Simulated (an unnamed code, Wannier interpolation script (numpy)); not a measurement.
# TiW: Hall response under strain, part 2 of 2

How sensitive is the Hall response of TiW to the lattice?

unnamed code; PBE, plane waves, spinors with spin–orbit coupling; Wannier interpolation.

So far, spin Hall conductivity: step 4 (interpolation on dense meshes) -535; step 7 (Berry-phase sums) -524.

## (8) The state with spin–orbit coupling, the unnamed code

Level of this step: PBE plane-wave DFT on spinors with spin-orbit coupling, PAW potentials (unnamed code).

The cell is changed (axial strain -0.040, counted from the unstrained cell), and the chain is run anew.

The cell differs from the one that the last finished run ended in (a 2.733 → 2.818 Å, b 2.733 → 2.818 Å, c 4.423 → 4.289 Å).

The input, input.yaml:

```yaml
crystal:
  lattice:
    - [1.62658899, -2.30112654, 0.0]
    - [1.62658899, 2.30112654, 0.0]
    - [0.0, 0.0, 4.28939213]
  atoms:
    - { symbol: Ti, position: [0.0, 0.0, 0.0] }
    - { symbol: W, position: [0.5, 0.5, 0.5] }
kpoints:
  mp_grid: { grid: [8, 8, 5] }
  band_path:
    path:
      - [0.0, 0.0, 0.0]
      - [-0.5, 0.5, 0.0]
      - [-0.3749150202, 0.6250849798, 0.0]
      - [0.3749150202, 0.3749150202, 0.0]
      - [0.0, 0.0, 0.0]
      - [0.0, 0.0, 0.5]
    npoints: 15
scf:
  occupations: { method: fermi_dirac, width: 0.05 }
  n_extra_bands: 28
  max_iter: 120
hamiltonian:
  xc: pbe
magnetization:
  noncollinear: true
  spin_orbit: true
output:
  write_bands: true
  eigenvalues: true
checkpoint:
  write: ck
```

Run with:

```bash
$ dft run input.yaml --threads 2 --pin off --max-ram 5120MiB --backend cpu --events-out ev --progress --plain --runs-dir out
```

Numbers of over 12 decimals in the logs are rounded to 6 here.

Output:

```text
[...]
Crystal: 2 atoms, lattice volume = 32.110 Å³
Basis set: ecut = 420 eV, 625 PW (Γ)
Bands: 54, of which v1, the nominal top of the filled ones, is band 26 counted from 1 (25 counted from 0)
Symmetry: 8 space group operations + 8 with time reversal
[...]
k-points: 63 of 320
Projection manifold: j_resolved (fully-relativistic pseudo-atomic orbitals)
[...]
k-point 0: bands = [... 22 lower, 17.7756, 17.7756, 18.4378, 18.4378, 18.8891, 18.8891, 20.0800, 20.0800, ... 24 higher]
  k-point 1: bands = [... 22 lower, 18.1674, 18.1674, 18.4726, 18.4726, 18.6686, 18.6686, 19.0482, 19.0482, ... 24 higher]
  k-point 2: bands = [... 22 lower, 17.6421, 17.6421, 18.1937, 18.1937, 18.6954, 18.6954, 19.3638, 19.3638, ... 24 higher]
  k-point 62: bands = [... 22 lower, 16.9271, 16.9271, 17.5592, 17.5592, 19.4772, 19.4772, 19.7232, 19.7232, ... 24 higher]
[key lines of the parts left out:]
SCF converged after 9 iterations
Magnetization: |M| = 0.0000 μB,  M = (+0.0000, +0.0000, +0.0000) μB
Free energy (F): -12909.209230 eV
Fermi energy:    17.908627 eV
```

The job ended after 30 s (2 threads of Arm Neoverse N1, shared host; peak memory 0.53 GiB; 60 s of CPU time).

Numbers from this step:

| Property | Result |
| --- | --- |
| Fermi energy | 17.91 eV |

The run, held to time reversal, converged; its Fermi energy lies at 17.91 eV on this program's zero.

## (9) Wannier functions

The Wannier step is made anew for this run.

Trial orbitals: Ti 4s, Ti 4p, Ti 3d, W 6s, W 6p and W 5d (36 spinor functions). The windows are counted from the Fermi energy of the run before: outer to 39.1 eV above it, frozen to 3.0 eV.

input.yaml, the sections that differ from step 8:

```yaml
kpoints:
  mp_grid: { grid: [8, 8, 5] }
checkpoint:
  read: ck
output:
  wannier:
    kmesh: [5, 5, 3]
    projections:
      - { species: Ti, l: s, shell: 4 }
      - { species: Ti, l: p, shell: 4 }
      - { species: Ti, l: d, shell: 3 }
      - { species: W, l: s, shell: 6 }
      - { species: W, l: p, shell: 6 }
      - { species: W, l: d, shell: 5 }
    seedname: w
    disentanglement: { window: [10.22, 57.0], frozen_window: [10.22, 20.91] }
# crystal, scf, hamiltonian, magnetization: as in step 8
```

Output:

```text
[...]
Crystal: 2 atoms, lattice volume = 32.110 Å³
Basis set: ecut = 420 eV, 625 PW (Γ)
Bands: 54, of which v1, the nominal top of the filled ones, is band 26 counted from 1 (25 counted from 0)
Symmetry: 8 space group operations + 8 with time reversal
[...]
k-points: 63 of 320
Projection manifold: j_resolved (fully-relativistic pseudo-atomic orbitals)
[...]
k-point 0: bands = [... 22 lower, 17.7756, 17.7756, 18.4378, 18.4378, 18.8892, 18.8892, 20.0800, 20.0800, ... 24 higher]
  k-point 1: bands = [... 22 lower, 18.1675, 18.1675, 18.4726, 18.4726, 18.6686, 18.6686, 19.0482, 19.0482, ... 24 higher]
  k-point 2: bands = [... 22 lower, 17.6421, 17.6421, 18.1938, 18.1938, 18.6954, 18.6954, 19.3638, 19.3638, ... 24 higher]
  k-point 62: bands = [... 22 lower, 16.9271, 16.9271, 17.5592, 17.5592, 19.4772, 19.4772, 19.7232, 19.7232, ... 24 higher]
[key lines of the parts left out:]
SCF converged after 2 iterations
Magnetization: |M| = 0.0000 μB,  M = (+0.0000, +0.0000, +0.0000) μB
Free energy (F): -12909.209230 eV
Fermi energy:    17.908662 eV
```

It took 40 s on 2 threads; peak memory 0.56 GiB; 75 s of CPU time.

The run wrote the overlaps, projections and energies for the next step.

## (10) Sums over the zone

The script again builds its own model from the overlaps and sums it.

The input, berry.in:

```
seed = w
model = projections
fermi_energy = 17.90863
temperature = 300
threads = 2
electrons = 10
meshes = 15 15 9  30 30 18  50 50 30
reduce_mesh = true
outer_window = 10.22 56.48
frozen_window = 10.22 20.91
subspace_iterations = 15
spread_steps = 150
start = atomic
broadening = 0.1
bands_file = bands.tsv
path = 0 0 0  -0.5 0.5 0  -0.37491502 0.62508498 0  0.37491502 0.37491502 0  0 0 0  0 0 0.5
check_window = 1.5
```

Run with:

```bash
$ python berry.py berry.in
```

Output:

```text
Wannier interpolation of Berry-phase quantities

 bands 84, functions 36, k-points 75 (5 5 3), neighbours 8
 states in the outer window: 62 to 66; frozen: 10 to 20
 subspace: Omega_I = 31.5101 A^2 after 15 iterations; least singular value of the projections 4.98e-02; spread descent 150 steps; share on the trial orbitals 0.9868
 total spread 38.6846 A^2
   n      centre (A)                     spread (A^2)
   1   -0.0002   -0.5491    0.2630     1.0943
   2    0.0000    0.5626   -0.2953     1.1153
   3    0.0014   -0.4592   -0.5337     1.1484
   4   -0.0016    0.4637    0.5467     1.1536
   5    0.7816   -0.0060    0.0135     1.1375
   6   -0.7798    0.0051   -0.0143     1.1372
[...]
sums are averaged over 16 operations of the point group (8 with time reversal)
 Fermi level of the model for 10 electrons at 300 K: 17.9264 eV (+18 meV from the typed one)

 bands on the path within 1.5 eV of the Fermi level: miss against the run's own, r.m.s. 20.6 meV, largest 83 meV (756 levels)
 model ready after 42 s

 anomalous Hall conductivity at the Fermi level (S/cm)
   mesh            T = 0: yz          zx          xy    |  T: yz          zx          xy       seconds   points summed
   15   15    9          0.0         0.0         0.0  |         0.0         0.0         0.0       6.6      2025
   30   30   18          0.0         0.0         0.0  |         0.0         0.0         0.0      11.7      3900
   50   50   30          0.0         0.0         0.0  |         0.0         0.0         0.0      39.5     13950
 mesh 15 15 9: spin Hall z:xy x:yz y:zx    -455.5     106.5    -366.2; orbital    4301.8    4907.6    3526.8; Nernst   0.000   0.000   0.000
 mesh 30 30 18: spin Hall z:xy x:yz y:zx    -429.0     110.0    -342.2; orbital    4171.7    4975.3    3536.9; Nernst   0.000   0.000   0.000
 mesh 50 50 30: spin Hall z:xy x:yz y:zx    -439.7     117.4    -342.0; orbital    4206.7    4951.3    3523.4; Nernst   0.000   0.000   0.000
 largest part removed by the averaging on the shifted mesh 15 15 9 (noise of model and mesh): ahc 8, shc 29, ohc 244

 at the Fermi level, T = 300 K: states below 9.998, density of states 2.520 /eV a cell
[...]
plasma energies xx yy zz (eV):    6.040    6.122    6.488
[...]
spin Hall conductivity ((hbar/e) S/cm); rows current, columns field
   x         0.0        0.0        0.0
             0.0        0.0      117.4
             0.0      -84.0        0.0
   y         0.0        0.0      388.3
             0.0        0.0        0.0
          -342.0        0.0        0.0
   z         0.0     -439.7        0.0
           449.0        0.0        0.0
             0.0        0.0        0.0
 orbital (atom-centred) Hall conductivity ((hbar/e) S/cm); rows current, columns field
   x         0.0        0.0        0.0
             0.0        0.0     4951.3
             0.0    -3544.6        0.0
   y         0.0        0.0    -2938.1
             0.0        0.0        0.0
          3523.4        0.0        0.0
   z         0.0     4206.7        0.0
         -4165.7        0.0        0.0
             0.0        0.0        0.0
[...]
done after 100 s
```

The job ended after 1.7 min (2 threads; peak memory 0.43 GiB; 2.7 min of CPU time).

The model follows the run's bands within 1.5 eV of the Fermi energy to 21 meV r.m.s. and 83 meV at worst, inside the 50 and 400 meV that were set as limits.

On the meshes from coarse to fine the spin Hall component z:xy at 300 K reads -456, -429 and -440 (hbar/e) S/cm. The last step changes it by about 2 %, so at the Fermi energy the sum has settled for this model.

## (11) Side by side

| run | spin Hall conductivity ((hbar/e) S/cm) | miss along the path near the Fermi energy, r.m.s. (eV) | core-minutes |
| --- | --- | --- | --- |
| unstrained | -535 | 0.0202 | 7.0 |
| volume strain -0.030 | -524 | 0.0254 | 7.4 |
| axial strain -0.040 | -440 | 0.0206 | 5.7 |

The runs together, line x:yz. The spin Hall conductivity, x:yz by shift of the Fermi energy, zero at the neutral filling; values in (hbar/e) S/cm:

| shift of the Fermi energy (eV) | unstrained | volume strain -0.030 | axial strain -0.040 |
| --- | --- | --- | --- |
| -1.50 | 214 | 346 | 209 |
| -1.40 | 384 | 479 | 478 |
| -1.30 | 361 | 360 | 375 |
| -1.20 | 215 | 218 | 14.2 |
| -1.10 | 30.9 | 47.3 | -160 |
| -1.00 | -86.6 | -57.2 | -238 |
| -0.90 | -214 | -238 | -308 |
| -0.80 | -299 | -352 | -464 |
| -0.65 | -797 | -905 | -694 |
| -0.55 | -864 | -831 | -791 |
| -0.45 | -464 | -374 | -506 |
| -0.35 | -216 | -170 | -190 |
| -0.25 | -112 | -55.3 | -61.1 |
| -0.15 | -31.1 | 21.9 | 47.9 |
| -0.05 | -14.3 | 41.8 | 115 |
| 0.00 | -28.6 | 29.1 | 117 |
| 0.05 | -52.7 | -0.8 | 90.6 |
| 0.15 | -115 | -74.2 | -15.6 |
| 0.25 | -208 | -191 | -139 |
| 0.35 | -275 | -276 | -223 |
| 0.45 | -248 | -276 | -210 |
| 0.55 | -407 | -413 | -252 |
| 0.65 | -570 | -574 | -423 |
| 0.80 | -505 | -524 | -669 |
| 0.90 | -445 | -473 | -570 |
| 1.00 | -442 | -474 | -460 |
| 1.10 | -423 | -468 | -514 |
| 1.20 | -426 | -450 | -532 |
| 1.30 | -419 | -440 | -500 |
| 1.40 | -377 | -430 | -485 |
| 1.50 | -381 | -419 | -483 |

The three components z:xy, x:yz and y:zx, in (ħ/e) S/cm:

```
                 run  z:xy  x:yz  y:zx
          unstrained  -535   -29  -335
volume strain -0.030  -524    29  -339
 axial strain -0.040  -440   117  -342
```

## (12) Results

| Property | Result |
| --- | --- |
| spin Hall conductivity z:xy, unstrained | -535 (hbar/e) S/cm |
| spin Hall conductivity z:xy, volume strain -0.030 | -524 (hbar/e) S/cm |
| spin Hall conductivity z:xy, axial strain -0.040 | -440 (hbar/e) S/cm |

The component that moves most, x:yz, spans -29 to 117 (ħ/e) S/cm over the 3 runs whose values stand, and z:xy spans -535 to -440. Atoms moved with the cell and were not relaxed. Some of the Wannier steps also ran the program's own minimisation, which adds to their cost and isn't used in the sums. Axial strain changes the main axis by the stated share at fixed volume. Only the intrinsic part is computed; wherever there are carriers, scattering adds side-jump and skew parts of either sign. The cell comes from a database of computed structures and need not be a phase that has been made.

[Logs and program files are shortened in this print: banners, set-up blocks, solver, clock and traceback lines can be left out without a mark of their own.]

[Logs are printed without paths, hosts, clocks, repeated set-up lines and the standing remarks that a program may print on its own settings, such as how far it seeks lower states.]

[Hosts, paths, dates, database ids (printed as entryN), source tags and the programs' standing remarks are cut or masked in the printed files.]

[Where a cell is said to come from a database of computed structures, the database is the Materials Project.]

[Lattice constants of own cells that a recipe calls measured were typed without a cited source.]
